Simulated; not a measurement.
# BAs: band edges against volume, part 2 of 3

How do the gap and the masses of BAs follow its volume? The cell was relaxed beforehand at this level; its volume lies 0.3 % over that of the starting entry.

DFT r2SCAN, spin-orbit coupling, plane waves, PAW; PAW set soft_1.

So far, gap (eV): step 4 (band edges, V/V0 = 1) 1.31; step 6 (cell volume -2.0 %) 1.29; step 8 (cell volume +2.0 %) 1.33; step 10 (cell volume -4.0 %) 1.26.

### 11. Cell, V/V0 = 1.04

The cell differs from the one that the last finished run ended in (a 3.336 → 3.426 Å, b 3.336 → 3.426 Å, c 3.336 → 3.426 Å).

Input file input.yaml:

```yaml
crystal:
  lattice:
    - [0.0, 2.4226808243, 2.4226808243]
    - [2.4226808243, 0.0, 2.4226808243]
    - [2.4226808243, 2.4226808243, 0.0]
  atoms:
    - { symbol: B, position: [0.0, 0.0, 0.0] }
    - { symbol: As, position: [0.75, 0.75, 0.75] }
kpoints:
  mp_grid: { grid: [8, 8, 8] }
hamiltonian:
  xc: r2scan
  pseudopotentials: { kind: paw_fr, paw: { folder: soft_1 } }
scf:
  occupations: { method: gaussian, width: 0.02 }
output:
  forces: true
  stress: true
  eigenvalues: true
magnetization:
  noncollinear: true
  spin_orbit: true
```

Launch:

```console
> dft run input.yaml --threads 4 --pin off --max-ram 9216MiB --backend cpu --events-out ev --progress --plain --runs-dir out
```

Numbers of over 12 decimals in the logs are rounded to 6 here.

The log of the run:

```text
[...]
Crystal: 2 atoms, lattice volume = 28.439 Å³
Basis set: ecut = 500 eV, 725 PW (Γ), exchange–correlation on 100×100×100 points (64 copies of the dense FFT grid, shifted against one another)
Bands: 26, of which v1, the nominal top of the filled ones, is band 18 counted from 1 (17 counted from 0)
[...]
k-point 1: bands = [... 14 lower, 9.4413, 9.4413, 9.5776, 9.5792, 13.4359, 13.4359, 13.8823, 13.8823, ... 4 higher]
  k-point 2: bands = [... 14 lower, 8.7112, 8.7112, 8.8514, 8.8533, 13.0743, 13.0743, 14.7212, 14.7212, ... 4 higher]
  k-point 28: bands = [... 14 lower, 4.4053, 4.5448, 4.7750, 4.7919, 15.6434, 15.6499, 16.1796, 16.1819, ... 4 higher]
[key lines of the parts left out:]
SCF converged after 8 iterations
Magnetization: |M| = 0.0000 μB,  M = (+0.0000, +0.0000, +0.0000) μB
Free energy (F): -5018.325521 eV
Fermi energy:    10.701127 eV
P = ⅓ Tr σ = -5.1113 GPa (-51.113 kbar)
```

The job ended after 18 s (4 threads of Intel Xeon at 2.50GHz (Skylake/Cascade Lake), shared host; peak memory 0.53 GiB; 27 s of CPU time).

The pressure is -5.11 GPa.

The run ends at a pressure of -5.11 GPa.

### 12. Band edges, V/V0 = 1.04

input.yaml, the sections that differ from step 11:

```yaml
scf:
  occupations: { method: gaussian, width: 0.01 }
  n_extra_bands: 16
output:
  eigenvalues: true
  eigenstates:
    kpoints:
      - [0.0, 0.395288439, 0.395288439]
      - [0.0, 0.398373092, 0.398373092]
      - [0.003084653, 0.395288439, 0.398373092]
      - [0.003084653, 0.398373092, 0.395288439]
      - [0.002181179, 0.397469618, 0.399650797]
      - [-0.002181179, 0.397469618, 0.395288439]
      - [0.002181179, 0.399650797, 0.397469618]
      - [-0.002181179, 0.395288439, 0.397469618]
      [... 98 more points cut here ...]
checkpoint:
  read: start.run
  write: ck
  compress: false
  write_wavefunctions: false
  write_every: 100000
# crystal, kpoints, hamiltonian, magnetization: as in step 11
```

The log of the run:

```text
[...]
Crystal: 2 atoms, lattice volume = 28.439 Å³
Basis set: ecut = 500 eV, 725 PW (Γ), exchange–correlation on 100×100×100 points (64 copies of the dense FFT grid, shifted against one another)
Bands: 34, of which v1, the nominal top of the filled ones, is band 18 counted from 1 (17 counted from 0)
Symmetry: 24 space group operations + 24 with time reversal
[...]
k-point 0: bands = [... 14 lower, 10.0241, 10.0241, 10.0241, 10.0241, 13.2237, 13.2237, 13.4140, 13.4140, ... 12 higher]
  k-point 1: bands = [... 14 lower, 9.4413, 9.4413, 9.5776, 9.5792, 13.4359, 13.4359, 13.8823, 13.8823, ... 12 higher]
  k-point 2: bands = [... 14 lower, 8.7112, 8.7112, 8.8514, 8.8533, 13.0743, 13.0743, 14.7212, 14.7212, ... 12 higher]
  k-point 28: bands = [... 14 lower, 4.4053, 4.5448, 4.7750, 4.7919, 15.6434, 15.6499, 16.1796, 16.1819, ... 12 higher]
[key lines of the parts left out:]
SCF converged after 2 iterations
Magnetization: |M| = 0.0000 μB,  M = (+0.0000, +0.0000, +0.0000) μB
Free energy (F): -5018.325521 eV
Fermi energy:    10.701249 eV
```

It took 27 s on 4 threads; peak memory 0.53 GiB; 70 s of CPU time.

Principal masses from central differences at 0.008 and 0.03 1/Å; none where several bands meet, where no mass tensor could be fitted or where the gap at the point is too small for a parabola. Band extrema:

| band | point | k1 | k2 | k3 | valleys in the zone | degeneracy | E - E_VBM (eV) | direct gap there (eV) | m1 (m_e) | m2 (m_e) | m3 (m_e) | DOS mass of one valley (m_e) | conductivity mass (m_e) | non-parabolicity (1/eV) |
| --- | --- | --- | --- | --- | --- | --- | --- | --- | --- | --- | --- | --- | --- | --- |
| conduction | Γ-X 0.79 | 0 | 0.3953 | 0.3953 | 6 | 2 | 1.345 | 5.226 | 0.211 | 0.211 | 1.06 | 0.361 | 0.288 | - |
| valence | Γ | 0 | 0 | 0 | 1 | 4 | 0 | 3.2 | - | - | - | - | - | - |

The gap is 1.345 eV, +38 meV against the first member of the series.

### 13. Cell, V/V0 = 0.94

The cell differs from the one that the last finished run ended in (a 3.426 → 3.313 Å, b 3.426 → 3.313 Å, c 3.426 → 3.313 Å).

input.yaml, the sections that differ from step 12:

```yaml
crystal:
  lattice:
    - [0.0, 2.3423998952, 2.3423998952]
    - [2.3423998952, 0.0, 2.3423998952]
    - [2.3423998952, 2.3423998952, 0.0]
  atoms:
    - { symbol: B, position: [0.0, 0.0, 0.0] }
    - { symbol: As, position: [0.75, 0.75, 0.75] }
scf:
  occupations: { method: gaussian, width: 0.02 }
output:
  forces: true
  stress: true
  eigenvalues: true
# kpoints, hamiltonian, magnetization: as in step 12
# checkpoint: removed
```

The log of the run:

```text
[...]
Crystal: 2 atoms, lattice volume = 25.705 Å³
Basis set: ecut = 500 eV, 645 PW (Γ), exchange–correlation on 100×100×100 points (64 copies of the dense FFT grid, shifted against one another)
Bands: 26, of which v1, the nominal top of the filled ones, is band 18 counted from 1 (17 counted from 0)
[...]
k-point 1: bands = [... 14 lower, 10.9861, 10.9861, 11.1202, 11.1223, 15.4118, 15.4118, 15.6715, 15.6715, ... 4 higher]
  k-point 2: bands = [... 14 lower, 10.1821, 10.1821, 10.3234, 10.3258, 15.2241, 15.2241, 16.5371, 16.5371, ... 4 higher]
  k-point 28: bands = [... 14 lower, 5.3575, 5.5013, 5.7525, 5.7694, 17.2656, 17.2745, 18.3497, 18.3519, ... 4 higher]
[key lines of the parts left out:]
SCF converged after 8 iterations
Magnetization: |M| = 0.0000 μB,  M = (+0.0000, +0.0000, +0.0000) μB
Free energy (F): -5018.295404 eV
Fermi energy:    12.248251 eV
P = ⅓ Tr σ = 9.9058 GPa (99.058 kbar)
```

Run time: 15 s. Hardware: 4 threads; peak memory 0.52 GiB.

The pressure is 9.91 GPa.

The run ends at a pressure of 9.91 GPa.

### 14. Band edges, V/V0 = 0.94

input.yaml, the sections that differ from step 13:

```yaml
scf:
  occupations: { method: gaussian, width: 0.01 }
  n_extra_bands: 16
output:
  eigenvalues: true
  eigenstates:
    kpoints:
      - [0.0, 0.39967157, 0.39967157]
      - [0.0, 0.402654006, 0.402654006]
      - [0.002982436, 0.39967157, 0.402654006]
      - [0.002982436, 0.402654006, 0.39967157]
      - [0.002108901, 0.401780471, 0.403889371]
      - [-0.002108901, 0.401780471, 0.39967157]
      - [0.002108901, 0.403889371, 0.401780471]
      - [-0.002108901, 0.39967157, 0.401780471]
      [... 98 more points cut here ...]
checkpoint:
  read: start.run
  write: ck
  compress: false
  write_wavefunctions: false
  write_every: 100000
# crystal, kpoints, hamiltonian, magnetization: as in step 13
```

The log of the run:

```text
[...]
Crystal: 2 atoms, lattice volume = 25.705 Å³
Basis set: ecut = 500 eV, 645 PW (Γ), exchange–correlation on 100×100×100 points (64 copies of the dense FFT grid, shifted against one another)
Bands: 34, of which v1, the nominal top of the filled ones, is band 18 counted from 1 (17 counted from 0)
Symmetry: 24 space group operations + 24 with time reversal
[...]
k-point 0: bands = [... 14 lower, 11.6197, 11.6197, 11.6197, 11.6197, 14.9208, 14.9208, 15.1363, 15.1363, ... 12 higher]
  k-point 1: bands = [... 14 lower, 10.9861, 10.9861, 11.1202, 11.1223, 15.4119, 15.4119, 15.6715, 15.6715, ... 12 higher]
  k-point 2: bands = [... 14 lower, 10.1822, 10.1822, 10.3234, 10.3258, 15.2241, 15.2241, 16.5371, 16.5371, ... 12 higher]
  k-point 28: bands = [... 14 lower, 5.3575, 5.5013, 5.7525, 5.7694, 17.2656, 17.2745, 18.3497, 18.3519, ... 12 higher]
[key lines of the parts left out:]
SCF converged after 2 iterations
Magnetization: |M| = 0.0000 μB,  M = (+0.0000, +0.0000, +0.0000) μB
Free energy (F): -5018.295404 eV
Fermi energy:    12.248385 eV
```

Elapsed: 22 s, on 4 threads; peak memory 0.51 GiB.

Principal masses from central differences at 0.008 and 0.03 1/Å; none where several bands meet, where no mass tensor could be fitted or where the gap at the point is too small for a parabola. Band extrema:

| band | point | k1 | k2 | k3 | valleys in the zone | degeneracy | E - E_VBM (eV) | direct gap there (eV) | m1 (m_e) | m2 (m_e) | m3 (m_e) | DOS mass of one valley (m_e) | conductivity mass (m_e) | non-parabolicity (1/eV) |
| --- | --- | --- | --- | --- | --- | --- | --- | --- | --- | --- | --- | --- | --- | --- |
| conduction | Γ-X 0.80 | 0 | 0.3997 | 0.3997 | 6 | 2 | 1.242 | 5.565 | 0.206 | 0.206 | 1.08 | 0.357 | 0.282 | - |
| valence | Γ | 0 | 0 | 0 | 1 | 4 | 0 | 3.301 | - | - | - | - | - | - |

The gap is 1.242 eV, -64 meV against the first member of the series.

### 15. Cell, V/V0 = 1.06

The cell differs from the one that the last finished run ended in (a 3.313 → 3.448 Å, b 3.313 → 3.448 Å, c 3.313 → 3.448 Å).

input.yaml, the sections that differ from step 14:

```yaml
crystal:
  lattice:
    - [0.0, 2.4381123284, 2.4381123284]
    - [2.4381123284, 0.0, 2.4381123284]
    - [2.4381123284, 2.4381123284, 0.0]
  atoms:
    - { symbol: B, position: [0.0, 0.0, 0.0] }
    - { symbol: As, position: [0.75, 0.75, 0.75] }
scf:
  occupations: { method: gaussian, width: 0.02 }
output:
  forces: true
  stress: true
  eigenvalues: true
# kpoints, hamiltonian, magnetization: as in step 14
# checkpoint: removed
```

The log of the run:

```text
[...]
Crystal: 2 atoms, lattice volume = 28.986 Å³
Basis set: ecut = 500 eV, 725 PW (Γ), exchange–correlation on 108×108×108 points (64 copies of the dense FFT grid, shifted against one another)
Bands: 26, of which v1, the nominal top of the filled ones, is band 18 counted from 1 (17 counted from 0)
[...]
k-point 1: bands = [... 14 lower, 9.1655, 9.1655, 9.3022, 9.3037, 13.0703, 13.0703, 13.5640, 13.5640, ... 4 higher]
  k-point 2: bands = [... 14 lower, 8.4489, 8.4489, 8.5889, 8.5907, 12.6865, 12.6865, 14.3958, 14.3958, ... 4 higher]
  k-point 28: bands = [... 14 lower, 4.2353, 4.3741, 4.6004, 4.6173, 15.3516, 15.3575, 15.7902, 15.7925, ... 4 higher]
[key lines of the parts left out:]
SCF converged after 8 iterations
Magnetization: |M| = 0.0000 μB,  M = (+0.0000, +0.0000, +0.0000) μB
Free energy (F): -5018.304271 eV
Fermi energy:    10.424506 eV
P = ⅓ Tr σ = -7.3019 GPa (-73.019 kbar)
```

It took 19 s on 4 threads; peak memory 0.55 GiB; 28 s of CPU time.

The pressure is -7.30 GPa.

The run ends at a pressure of -7.30 GPa.

### 16. Band edges, V/V0 = 1.06

input.yaml, the sections that differ from step 15:

```yaml
scf:
  occupations: { method: gaussian, width: 0.01 }
  n_extra_bands: 16
output:
  eigenvalues: true
  eigenstates:
    kpoints:
      - [0.0, 0.394564705, 0.394564705]
      - [0.0, 0.397669006, 0.397669006]
      - [0.003104301, 0.394564705, 0.397669006]
      - [0.003104301, 0.397669006, 0.394564705]
      - [0.002195072, 0.396759777, 0.398954849]
      - [-0.002195072, 0.396759777, 0.394564705]
      - [0.002195072, 0.398954849, 0.396759777]
      - [-0.002195072, 0.394564705, 0.396759777]
      [... 98 more points cut here ...]
checkpoint:
  read: start.run
  write: ck
  compress: false
  write_wavefunctions: false
  write_every: 100000
# crystal, kpoints, hamiltonian, magnetization: as in step 15
```

The log of the run:

```text
[...]
Crystal: 2 atoms, lattice volume = 28.986 Å³
Basis set: ecut = 500 eV, 725 PW (Γ), exchange–correlation on 108×108×108 points (64 copies of the dense FFT grid, shifted against one another)
Bands: 34, of which v1, the nominal top of the filled ones, is band 18 counted from 1 (17 counted from 0)
Symmetry: 24 space group operations + 24 with time reversal
[...]
k-point 0: bands = [... 14 lower, 9.7390, 9.7390, 9.7390, 9.7390, 12.9209, 12.9209, 13.1069, 13.1069, ... 12 higher]
  k-point 1: bands = [... 14 lower, 9.1655, 9.1655, 9.3022, 9.3037, 13.0703, 13.0703, 13.5640, 13.5640, ... 12 higher]
  k-point 2: bands = [... 14 lower, 8.4489, 8.4489, 8.5889, 8.5907, 12.6865, 12.6865, 14.3958, 14.3958, ... 12 higher]
  k-point 28: bands = [... 14 lower, 4.2353, 4.3741, 4.6004, 4.6173, 15.3516, 15.3575, 15.7902, 15.7925, ... 12 higher]
[key lines of the parts left out:]
SCF converged after 2 iterations
Magnetization: |M| = 0.0000 μB,  M = (+0.0000, +0.0000, +0.0000) μB
Free energy (F): -5018.304271 eV
Fermi energy:    10.424626 eV
```

It took 25 s on 4 threads; peak memory 0.54 GiB.

Principal masses from central differences at 0.008 and 0.03 1/Å; none where several bands meet, where no mass tensor could be fitted or where the gap at the point is too small for a parabola. Band extrema:

| band | point | k1 | k2 | k3 | valleys in the zone | degeneracy | E - E_VBM (eV) | direct gap there (eV) | m1 (m_e) | m2 (m_e) | m3 (m_e) | DOS mass of one valley (m_e) | conductivity mass (m_e) | non-parabolicity (1/eV) |
| --- | --- | --- | --- | --- | --- | --- | --- | --- | --- | --- | --- | --- | --- | --- |
| conduction | Γ-X 0.79 | 0 | 0.3946 | 0.3946 | 6 | 2 | 1.363 | 5.165 | 0.212 | 0.212 | 1.06 | 0.362 | 0.289 | - |
| valence | Γ | 0 | 0 | 0 | 1 | 4 | 0 | 3.182 | - | - | - | - | - | - |

The gap is 1.363 eV, +56 meV against the first member of the series.

### 17. Cell, V/V0 = 0.91

The cell differs from the one that the last finished run ended in (a 3.448 → 3.277 Å, b 3.448 → 3.277 Å, c 3.448 → 3.277 Å).

input.yaml, the sections that differ from step 16:

```yaml
crystal:
  lattice:
    - [0.0, 2.3172108474, 2.3172108474]
    - [2.3172108474, 0.0, 2.3172108474]
    - [2.3172108474, 2.3172108474, 0.0]
  atoms:
    - { symbol: B, position: [0.0, 0.0, 0.0] }
    - { symbol: As, position: [0.75, 0.75, 0.75] }
scf:
  occupations: { method: gaussian, width: 0.02 }
output:
  forces: true
  stress: true
  eigenvalues: true
# kpoints, hamiltonian, magnetization: as in step 16
# checkpoint: removed
```

The log of the run:

```text
[...]
Crystal: 2 atoms, lattice volume = 24.884 Å³
Basis set: ecut = 500 eV, 609 PW (Γ), exchange–correlation on 96×96×96 points (64 copies of the dense FFT grid, shifted against one another)
Bands: 26, of which v1, the nominal top of the filled ones, is band 18 counted from 1 (17 counted from 0)
Symmetry: 24 space group operations + 24 with time reversal
[...]
k-point 1: bands = [... 14 lower, 11.5116, 11.5116, 11.6449, 11.6472, 16.0628, 16.0628, 16.2850, 16.2850, ... 4 higher]
  k-point 2: bands = [... 14 lower, 10.6834, 10.6834, 10.8249, 10.8275, 15.9476, 15.9476, 17.1530, 17.1530, ... 4 higher]
  k-point 28: bands = [... 14 lower, 5.6816, 5.8270, 6.0850, 6.1020, 17.8134, 17.8231, 19.0839, 19.0860, ... 4 higher]
[key lines of the parts left out:]
SCF converged after 8 iterations
Magnetization: |M| = 0.0000 μB,  M = (+0.0000, +0.0000, +0.0000) μB
Free energy (F): -5018.229198 eV
Fermi energy:    12.773994 eV
P = ⅓ Tr σ = 16.1116 GPa (161.116 kbar)
```

It took 14 s on 4 threads; peak memory 0.5 GiB.

The pressure is 16.11 GPa.

The run ends at a pressure of 16.11 GPa.

### 18. Band edges, V/V0 = 0.91

input.yaml, the sections that differ from step 17:

```yaml
scf:
  occupations: { method: gaussian, width: 0.01 }
  n_extra_bands: 16
output:
  eigenvalues: true
  eigenstates:
    kpoints:
      - [0.0, 0.401430052, 0.401430052]
      - [0.0, 0.404380416, 0.404380416]
      - [0.002950364, 0.401430052, 0.404380416]
      - [0.002950364, 0.404380416, 0.401430052]
      - [0.002086223, 0.403516275, 0.405602497]
      - [-0.002086223, 0.403516275, 0.401430052]
      - [0.002086223, 0.405602497, 0.403516275]
      - [-0.002086223, 0.401430052, 0.403516275]
      [... 98 more points cut here ...]
checkpoint:
  read: start.run
  write: ck
  compress: false
  write_wavefunctions: false
  write_every: 100000
# crystal, kpoints, hamiltonian, magnetization: as in step 17
```

The log of the run:

```text
[...]
Crystal: 2 atoms, lattice volume = 24.884 Å³
Basis set: ecut = 500 eV, 609 PW (Γ), exchange–correlation on 96×96×96 points (64 copies of the dense FFT grid, shifted against one another)
Bands: 34, of which v1, the nominal top of the filled ones, is band 18 counted from 1 (17 counted from 0)
Symmetry: 24 space group operations + 24 with time reversal
[...]
k-point 0: bands = [... 14 lower, 12.1619, 12.1619, 12.1619, 12.1619, 15.4991, 15.4991, 15.7237, 15.7237, ... 12 higher]
  k-point 1: bands = [... 14 lower, 11.5116, 11.5116, 11.6449, 11.6472, 16.0628, 16.0628, 16.2850, 16.2850, ... 12 higher]
  k-point 2: bands = [... 14 lower, 10.6834, 10.6834, 10.8249, 10.8275, 15.9476, 15.9476, 17.1530, 17.1530, ... 12 higher]
  k-point 28: bands = [... 14 lower, 5.6816, 5.8270, 6.0850, 6.1020, 17.8134, 17.8231, 19.0839, 19.0860, ... 12 higher]
[key lines of the parts left out:]
SCF converged after 2 iterations
Magnetization: |M| = 0.0000 μB,  M = (+0.0000, +0.0000, +0.0000) μB
Free energy (F): -5018.229198 eV
Fermi energy:    12.774130 eV
```

The job ended after 23 s (4 threads; peak memory 0.51 GiB).

Principal masses from central differences at 0.008 and 0.03 1/Å; none where several bands meet, where no mass tensor could be fitted or where the gap at the point is too small for a parabola. Band extrema:

| band | point | k1 | k2 | k3 | valleys in the zone | degeneracy | E - E_VBM (eV) | direct gap there (eV) | m1 (m_e) | m2 (m_e) | m3 (m_e) | DOS mass of one valley (m_e) | conductivity mass (m_e) | non-parabolicity (1/eV) |
| --- | --- | --- | --- | --- | --- | --- | --- | --- | --- | --- | --- | --- | --- | --- |
| conduction | Γ-X 0.80 | 0 | 0.4014 | 0.4014 | 6 | 2 | 1.207 | 5.679 | 0.205 | 0.205 | 1.08 | 0.357 | 0.281 | - |
| valence | Γ | 0 | 0 | 0 | 1 | 4 | 0 | 3.337 | - | - | - | - | - | - |

The gap is 1.207 eV, -100 meV against the first member of the series.

(Continued in part 3 of 3.)

[Launcher and loader lines and one remark on files are left out of these logs.]

[Logs are printed without paths, hosts, clocks, repeated set-up lines and the standing remarks that a program may print on its own settings, such as how far it seeks lower states.]

[Hosts, paths, dates, database ids (printed as entryN), source tags and the programs' standing remarks are cut or masked in the printed files.]
